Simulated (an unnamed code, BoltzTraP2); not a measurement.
# AlN: deformation potentials from strained cells

What does a small strain do to the gap and valleys of AlN?

Main program and level: unnamed code; DFT PBEsol, scalar-relativistic, plane waves, PAW.

## 1. The structure

Symmetry: F-43m, No. 216, cubic system. Conventional cell: a = 4.368 Å, b = 4.368 Å, c = 4.368 Å, α = 90.00°, β = 90.00°, γ = 90.00°. Nearest to Al lie 4 N at 1.89 Å. Nearest to N lie 4 Al at 1.89 Å. Farther neighbours and most contacts between anions are not listed.

Coordinates:

```cif
data_structure
_symmetry_space_group_name_H-M 'P 1'
_symmetry_Int_Tables_number 1
_cell_length_a 3.0886
_cell_length_b 3.0886
_cell_length_c 3.0886
_cell_angle_alpha 60.000
_cell_angle_beta 60.000
_cell_angle_gamma 60.000
_cell_volume 20.83
loop_
_atom_site_label
_atom_site_type_symbol
_atom_site_fract_x
_atom_site_fract_y
_atom_site_fract_z
_atom_site_occupancy
Al1 Al 0.00000 0.00000 0.00000 1
N2 N 0.25000 0.25000 0.25000 1
```

## 2. Run at the given cell

The cell keeps its given size, so that the results do not carry the functional's error in volume. Symmetry or small forces leave the ions in place.

Input file input.yaml:

```yaml
crystal:
  lattice:
    - [0.0, 2.183994, 2.183994]
    - [2.183994, 0.0, 2.183994]
    - [2.183994, 2.183994, 0.0]
  atoms:
    - { symbol: Al, position: [0.0, 0.0, 0.0] }
    - { symbol: "N", position: [0.25, 0.25, 0.25] }
kpoints:
  mp_grid: { grid: [10, 10, 10] }
hamiltonian:
  xc: pbesol
scf:
  occupations: { method: gaussian, width: 0.02 }
output:
  forces: true
  stress: true
  eigenvalues: true
  populations: true
```

Command:

```sh
dft run input.yaml --threads 4 --pin off --max-ram 9216MiB --backend cpu --events-out ev --progress --plain --runs-dir out
```

Numbers of over 12 decimals in the logs are rounded to 6 here.

What it wrote:

```text
Engine: dft, aarch64-unknown-linux-gnu
Pseudopotentials: kind: paw
Pseudopotential: Al, paw, valence charge 3, recommended cutoff 420 eV (normal), Al.paw
Pseudopotential: N, paw, valence charge 5, recommended cutoff 420 eV (normal), N.paw
Functional definition: PBEsol
  exchange = pbesol_x
  correlation = pbesol_c
Crystal: 2 atoms, lattice volume = 20.835 Å³
[...]
k-point 1: bands = ["-7.9291", "6.0519", "6.8206", "6.8206", "11.6555", "18.9510", "19.4739", "19.4739"]
  k-point 2: bands = ["-7.5078", "4.4357", "6.6912", "6.6912", "12.7783", "18.1482", "19.3945", "19.3945"]
  k-point 46: bands = ["-5.2990", "2.7661", "3.7441", "4.2146", "12.4912", "17.6024", "19.1440", "19.4261"]
--- Löwdin populations: 2 sites ---
  site symbol       q [e]
     0     Al      1.9471
     1      N      5.9914
  spilling = 0.007692 (of n_electrons = 8.000000)
[key lines of the parts left out:]
SCF converged after 6 iterations
Free energy (F): -905.913159 eV
Fermi energy:    8.470314 eV
P = ⅓ Tr σ = 1.3493 GPa (13.493 kbar)
```

Elapsed: 0.55 s, on 4 threads of Arm Neoverse V1, shared host; peak memory 0.27 GiB; 1.6 s of CPU time.

This step gave:

```
free energy                         : -905.9132 eV
pressure                            : 1.349 GPa
energy per atom                     : -452.9566 eV
volume per atom                     : 10.42 Å³
VBM k                               : 0, 0, 0
CBM k                               : 0, -0.5, -0.5
gap on the ground-state mesh        : 3.196 eV
direct gap on the ground-state mesh : 4.117 eV
```

At this level the gap is 3.20 eV on the k-mesh of the self-consistent run, which can miss the band edges.

## 3. Effective masses

Central differences along 13 directions give the curvature at each extremum. Two step lengths are used, which the caption names.

input.yaml, the sections that differ from step 2:

```yaml
scf:
  occupations: { method: gaussian, width: 0.01 }
  n_extra_bands: 8
output:
  eigenvalues: true
  eigenstates:
    kpoints:
      - [0.0, -0.5, -0.5]
      - [0.0, -0.497219252, -0.497219252]
      - [0.002780748, -0.5, -0.497219252]
      - [0.002780748, -0.497219252, -0.5]
      - [0.001966285, -0.498033715, -0.496067429]
      - [-0.001966285, -0.498033715, -0.5]
      - [0.001966285, -0.496067429, -0.498033715]
      - [-0.001966285, -0.5, -0.498033715]
      [... 151 more points cut here ...]
checkpoint:
  read: start.run
  write: ck
  compress: false
  write_wavefunctions: false
  write_every: 100000
# crystal, kpoints, hamiltonian: as in step 2
```

What it wrote:

```text
Warning: checkpoint.read: basis.xc_grid differs: saved 2, current 1 (points along each axis for each point of the dense box; where the key is left out runs that use forces, runs that use the stress, dielectric runs by a finite field, finite-displacement phonons, runs of phonons.displacement_patterns under a GGA or a meta-GGA, phonons by method: dfpt, dielectric runs by the response, runs on support functions, runs on [...]
[...]
Fermi energy:    8.470321 eV
[...]
--- Band table (eV; the first three rows and the last of 47) ---
  k-point 0: bands = [-8.0770, 6.8724, 6.8724, 6.8724, 10.9893, 19.3407, 19.3407, 19.3407, ... 4 higher]
  k-point 1: bands = [-7.9291, 6.0519, 6.8206, 6.8206, 11.6555, 18.9509, 19.4739, 19.4739, ... 4 higher]
  k-point 2: bands = [-7.5078, 4.4357, 6.6913, 6.6913, 12.7783, 18.1482, 19.3945, 19.3945, ... 4 higher]
  k-point 46: bands = [-5.2990, 2.7661, 3.7441, 4.2147, 12.4912, 17.6024, 19.1440, 19.4261, ... 4 higher]
[key lines of the parts left out:]
SCF converged after 6 iterations
Free energy (F): -905.913122 eV
```

It took 1.2 s on 4 threads; peak memory 0.26 GiB.

Numbers from this step:

```
free energy                     : -905.9131 eV
gap                             : 3.196 eV
least direct gap at the extrema : 4.117 eV
```

Principal masses from central differences at 0.008 and 0.03 1/Å; none where several bands meet, where no mass tensor could be fitted or where the gap at the point is too small for a parabola. Band extrema:

```csv
band,point,k1,k2,k3,valleys in the zone,degeneracy,E - E_VBM (eV),direct gap there (eV),m1 (m_e),m2 (m_e),m3 (m_e),DOS mass of one valley (m_e),conductivity mass (m_e),non-parabolicity (1/eV)
conduction,X,0,-0.5,-0.5,3,1,3.196,4.984,0.318,0.318,0.521,0.375,0.366,-
conduction,Γ,0,0,0,1,1,4.117,4.117,0.286,0.286,0.286,0.286,0.286,-
valence,Γ,0,0,0,1,3,0,4.117,-,-,-,-,-,-
```

The refined gap is 3.196 eV, within a few meV of the value on the ground-state mesh. The valence top is threefold here, which spin–orbit coupling would split.

## 4. Strained cell: uniform, +0.5 %

Uniform scaling of the cell gives the volume potentials and the stiffness against it.

The cell differs from the one that the last finished run ended in (a 3.089 → 3.104 Å, b 3.089 → 3.104 Å, c 3.089 → 3.104 Å).

Input file input.yaml:

```yaml
crystal:
  lattice:
    - [0.0, 2.19491397, 2.19491397]
    - [2.19491397, 0.0, 2.19491397]
    - [2.19491397, 2.19491397, 0.0]
  atoms:
    - { symbol: Al, position: [0.0, 0.0, 0.0] }
    - { symbol: "N", position: [0.25, 0.25, 0.25] }
kpoints:
  mp_grid: { grid: [8, 8, 8] }
hamiltonian:
  xc: pbesol
scf:
  occupations: { method: gaussian, width: 0.01 }
  n_extra_bands: 8
output:
  forces: true
  stress: true
  eigenvalues: true
  eigenstates:
    kpoints: [[0.0, 0.5, 0.5], [0.5, 0.0, 0.5], [0.5, 0.5, 0.0], [0.0, 0.0, 0.0]]
  write_potential: true
  volumetric_format: npy
```

What it wrote:

```text
[...]
Crystal: 2 atoms, lattice volume = 21.149 Å³
Basis set: ecut = 420 eV, 411 PW (Γ), exchange–correlation on 48×48×48 points (8 copies of the dense FFT grid, shifted against one another)
Bands: 12, of which v1, the nominal top of the filled ones, is band 4 counted from 1 (3 counted from 0)
Symmetry: 24 space group operations
[...]
k-points: 29 of 512 (time reversal used)
[...]
--- Band table (eV; the first three rows and the last of 29) ---
  k-point 0: bands = [-8.1460, 6.7173, 6.7173, 6.7173, 10.7035, 19.0397, 19.0397, 19.0397, ... 4 higher]
  k-point 1: bands = [-7.9205, 5.5265, 6.6386, 6.6386, 11.6563, 18.4660, 19.2092, 19.2092, ... 4 higher]
  k-point 2: bands = [-7.3015, 3.4524, 6.4612, 6.4612, 12.9668, 17.4577, 18.8143, 18.8143, ... 4 higher]
  k-point 28: bands = [-5.4228, 2.9336, 3.2851, 4.0186, 12.6271, 17.8966, 18.4445, 18.6279, ... 4 higher]
[key lines of the parts left out:]
SCF converged after 6 iterations
Free energy (F): -905.912743 eV
Fermi energy:    8.311315 eV
P = ⅓ Tr σ = -1.6390 GPa (-16.390 kbar)
```

Run time: 0.56 s. Hardware: 4 threads; peak memory 0.26 GiB; 1.5 s of CPU time.

From the run's Fermi level; bands 1 to 4 are filled. Levels at the listed points:

```csv
k1,k2,k3,band 2 (eV),band 3 (eV),band 4 (eV),band 5 (eV),band 6 (eV),band 7 (eV)
0,0.5,0.5,-6.492,-3.366,-3.366,1.594,6.8,12.07
0.5,0,0.5,-6.492,-3.366,-3.366,1.594,6.8,12.07
0.5,0.5,0,-6.492,-3.366,-3.366,1.594,6.8,12.07
0,0,0,-1.594,-1.594,-1.594,2.392,10.73,10.73
```

The pressure is -1.64 GPa.

The run ends at a pressure of -1.64 GPa.

## 5. Strained cell: uniform, -0.5 %

The same strain reversed: the difference of the two runs gives the linear term.

The cell differs from the one that the last finished run ended in (a 3.104 → 3.073 Å, b 3.104 → 3.073 Å, c 3.104 → 3.073 Å).

Changes to input.yaml since step 4:

```diff
@@ -2,5 +2,5 @@
   lattice:
-    - [0.0, 2.19491397, 2.19491397]
-    - [2.19491397, 0.0, 2.19491397]
-    - [2.19491397, 2.19491397, 0.0]
+    - [0.0, 2.17307403, 2.17307403]
+    - [2.17307403, 0.0, 2.17307403]
+    - [2.17307403, 2.17307403, 0.0]
   atoms:
```

What it wrote:

```text
[...]
Crystal: 2 atoms, lattice volume = 20.524 Å³
Basis set: ecut = 420 eV, 411 PW (Γ), exchange–correlation on 48×48×48 points (8 copies of the dense FFT grid, shifted against one another)
Bands: 12, of which v1, the nominal top of the filled ones, is band 4 counted from 1 (3 counted from 0)
Symmetry: 24 space group operations
[...]
k-points: 29 of 512 (time reversal used)
[...]
--- Band table (eV; the first three rows and the last of 29) ---
  k-point 0: bands = [-8.0063, 7.0307, 7.0307, 7.0307, 11.2801, 19.6467, 19.6467, 19.6467, ... 4 higher]
  k-point 1: bands = [-7.7726, 5.8371, 6.9519, 6.9519, 12.2236, 19.0706, 19.8191, 19.8191, ... 4 higher]
  k-point 2: bands = [-7.1298, 3.7215, 6.7734, 6.7734, 13.5350, 18.0414, 19.3709, 19.3709, ... 4 higher]
  k-point 28: bands = [-5.1609, 3.2138, 3.4976, 4.2668, 13.0101, 18.3810, 19.0469, 19.3646, ... 4 higher]
[key lines of the parts left out:]
SCF converged after 6 iterations
Free energy (F): -905.907298 eV
Fermi energy:    8.632234 eV
P = ⅓ Tr σ = 4.5252 GPa (45.252 kbar)
```

Run time: 0.55 s. Hardware: 4 threads; peak memory 0.26 GiB.

From the run's Fermi level; bands 1 to 4 are filled. Levels at the listed points:

```csv
k1,k2,k3,band 2 (eV),band 3 (eV),band 4 (eV),band 5 (eV),band 6 (eV),band 7 (eV)
0,0.5,0.5,-6.591,-3.405,-3.405,1.601,6.973,12.46
0.5,0,0.5,-6.591,-3.405,-3.405,1.601,6.973,12.46
0.5,0.5,0,-6.591,-3.405,-3.405,1.601,6.973,12.46
0,0,0,-1.601,-1.601,-1.601,2.648,11.01,11.01
```

The pressure is 4.53 GPa.

The run ends at a pressure of 4.53 GPa.

## 6. Strained cell: along z, +0.5 %

A stretch along z lowers the symmetry: it can split degenerate edges and shift valleys on the z axis against those on x and y.

The cell differs from the one that the last finished run ended in (a 3.073 → 3.096 Å, b 3.073 → 3.096 Å, c 3.073 → 3.089 Å).

Changes to input.yaml since step 5:

```diff
@@ -2,5 +2,5 @@
   lattice:
-    - [0.0, 2.17307403, 2.17307403]
-    - [2.17307403, 0.0, 2.17307403]
-    - [2.17307403, 2.17307403, 0.0]
+    - [0.0, 2.183994, 2.19491397]
+    - [2.183994, 0.0, 2.19491397]
+    - [2.183994, 2.183994, 0.0]
   atoms:
```

What it wrote:

```text
[...]
Crystal: 2 atoms, lattice volume = 20.939 Å³
Basis set: ecut = 420 eV, 411 PW (Γ), exchange–correlation on 48×48×48 points (8 copies of the dense FFT grid, shifted against one another)
Bands: 12, of which v1, the nominal top of the filled ones, is band 4 counted from 1 (3 counted from 0)
Symmetry: 8 space group operations
[...]
k-points: 59 of 512 (time reversal used)
[...]
--- Band table (eV; the first three rows and the last of 59) ---
  k-point 0: bands = [-8.0999, 6.8068, 6.8277, 6.8277, 10.8938, 19.2384, 19.2384, 19.2434, ... 4 higher]
  k-point 1: bands = [-7.8717, 5.6291, 6.7327, 6.7512, 11.8434, 18.6649, 19.4043, 19.4171, ... 4 higher]
  k-point 2: bands = [-7.2448, 3.5412, 6.5498, 6.5786, 13.1544, 17.6490, 18.9622, 19.0359, ... 4 higher]
  k-point 58: bands = [-5.4081, 1.8603, 5.0655, 5.0655, 10.0293, 15.3252, 20.5557, 22.3890, ... 4 higher]
[key lines of the parts left out:]
SCF converged after 6 iterations
Free energy (F): -905.913476 eV
Fermi energy:    8.417019 eV
P = ⅓ Tr σ = 0.3275 GPa (3.275 kbar)
```

The job ended after 0.76 s (4 threads; peak memory 0.28 GiB; 2.3 s of CPU time).

From the run's Fermi level; bands 1 to 4 are filled. Levels at the listed points:

```csv
k1,k2,k3,band 2 (eV),band 3 (eV),band 4 (eV),band 5 (eV),band 6 (eV),band 7 (eV)
0,0.5,0.5,-6.509,-3.393,-3.392,1.589,6.832,12.23
0.5,0,0.5,-6.509,-3.393,-3.392,1.589,6.832,12.23
0.5,0.5,0,-6.557,-3.352,-3.352,1.612,6.908,12.14
0,0,0,-1.61,-1.589,-1.589,2.477,10.82,10.82
```

The run ends at a pressure of 0.33 GPa.

## 7. Strained cell: along z, -0.5 %

The opposite sign, so that central differences cancel the even orders.

The cell differs from the one that the last finished run ended in (a 3.096 → 3.081 Å, b 3.096 → 3.081 Å, γ 59.8 → 60.2°).

Changes to input.yaml since step 6:

```diff
@@ -2,4 +2,4 @@
   lattice:
-    - [0.0, 2.183994, 2.19491397]
-    - [2.183994, 0.0, 2.19491397]
+    - [0.0, 2.183994, 2.17307403]
+    - [2.183994, 0.0, 2.17307403]
     - [2.183994, 2.183994, 0.0]
```

What it wrote:

```text
[...]
Crystal: 2 atoms, lattice volume = 20.730 Å³
Basis set: ecut = 420 eV, 411 PW (Γ), exchange–correlation on 48×48×48 points (8 copies of the dense FFT grid, shifted against one another)
Bands: 12, of which v1, the nominal top of the filled ones, is band 4 counted from 1 (3 counted from 0)
Symmetry: 8 space group operations
[...]
k-points: 59 of 512 (time reversal used)
[...]
--- Band table (eV; the first three rows and the last of 59) ---
  k-point 0: bands = [-8.0534, 6.9183, 6.9183, 6.9389, 11.0859, 19.4391, 19.4441, 19.4441, ... 4 higher]
  k-point 1: bands = [-7.8224, 5.7325, 6.8372, 6.8556, 12.0325, 18.8665, 19.6068, 19.6211, ... 4 higher]
  k-point 2: bands = [-7.1876, 3.6309, 6.6539, 6.6827, 13.3437, 17.8436, 19.1453, 19.2239, ... 4 higher]
  k-point 58: bands = [-5.2930, 1.9985, 5.1042, 5.1042, 10.1081, 15.3881, 20.9133, 22.5612, ... 4 higher]
[key lines of the parts left out:]
SCF converged after 6 iterations
Free energy (F): -905.911647 eV
Fermi energy:    8.523506 eV
P = ⅓ Tr σ = 2.3795 GPa (23.795 kbar)
```

Elapsed: 0.74 s, on 4 threads; peak memory 0.28 GiB; 2.3 s of CPU time.

From the run's Fermi level; bands 1 to 4 are filled. Levels at the listed points:

```csv
k1,k2,k3,band 2 (eV),band 3 (eV),band 4 (eV),band 5 (eV),band 6 (eV),band 7 (eV)
0,0.5,0.5,-6.574,-3.378,-3.377,1.608,6.941,12.3
0.5,0,0.5,-6.574,-3.378,-3.377,1.608,6.941,12.3
0.5,0.5,0,-6.525,-3.419,-3.419,1.585,6.865,12.39
0,0,0,-1.605,-1.605,-1.585,2.562,10.92,10.92
```

The run ends at a pressure of 2.38 GPa.

## 8. Strained cell: shear along [111], +0.5 %

A shear along [111] gives the trigonal potential and C44. The ions follow it, since the sublattices can shift against each other.

The cell differs from the one that the last finished run ended in (a 3.081 → 3.104 Å, b 3.081 → 3.104 Å, c 3.089 → 3.104 Å, α 59.9 → 59.3°, β 59.9 → 59.3°, γ 60.2 → 59.3°).

input.yaml, the sections that differ from step 7:

```yaml
crystal:
  lattice:
    - [0.02183994, 2.19491397, 2.19491397]
    - [2.19491397, 0.02183994, 2.19491397]
    - [2.19491397, 2.19491397, 0.02183994]
  atoms:
    - { symbol: Al, position: [0.0, 0.0, 0.0] }
    - { symbol: "N", position: [0.25, 0.25, 0.25] }
relax:
  adjacent_minimum: "off"
  f_tol: 0.002
  max_steps: 30
# kpoints, hamiltonian, scf, output: as in step 7
```

What it wrote:

```text
[...]
k-point 64: bands = [-6.0524, 0.9043, 6.4658, 6.4658, 14.2772, 16.6219, 18.0707, 18.0707, ... 4 higher]
--- Relaxed structure (4 steps of the walk, 4 accepted, 0 SCFs on fresh bases) ---
  F+E_penalty+E_count = -905.90950929 eV   max|allowed force component| = 1.465e-3 eV/Å
  atoms:
    - { symbol: Al, position: [0.00071151, 0.00071151, 0.00071151] }
    - { symbol: N, position: [0.249288, 0.249288, 0.249288] }
[key lines of the parts left out:]
SCF converged after 6 iterations
Free energy (F): -905.909509 eV
Fermi energy:    8.492498 eV
P = ⅓ Tr σ = 1.3649 GPa (13.649 kbar)
```

Elapsed: 2.3 s, on 4 threads; peak memory 0.29 GiB; 7.9 s of CPU time.

(Part 1 of 2 ends here.)

[Launcher and loader lines and one remark on files are left out of these logs.]

[Logs are printed without paths, hosts, clocks, repeated set-up lines and the standing remarks that a program may print on its own settings, such as how far it seeks lower states.]

[Hosts, paths, dates, database ids (printed as entryN), source tags and the programs' standing remarks are cut or masked in the printed files.]
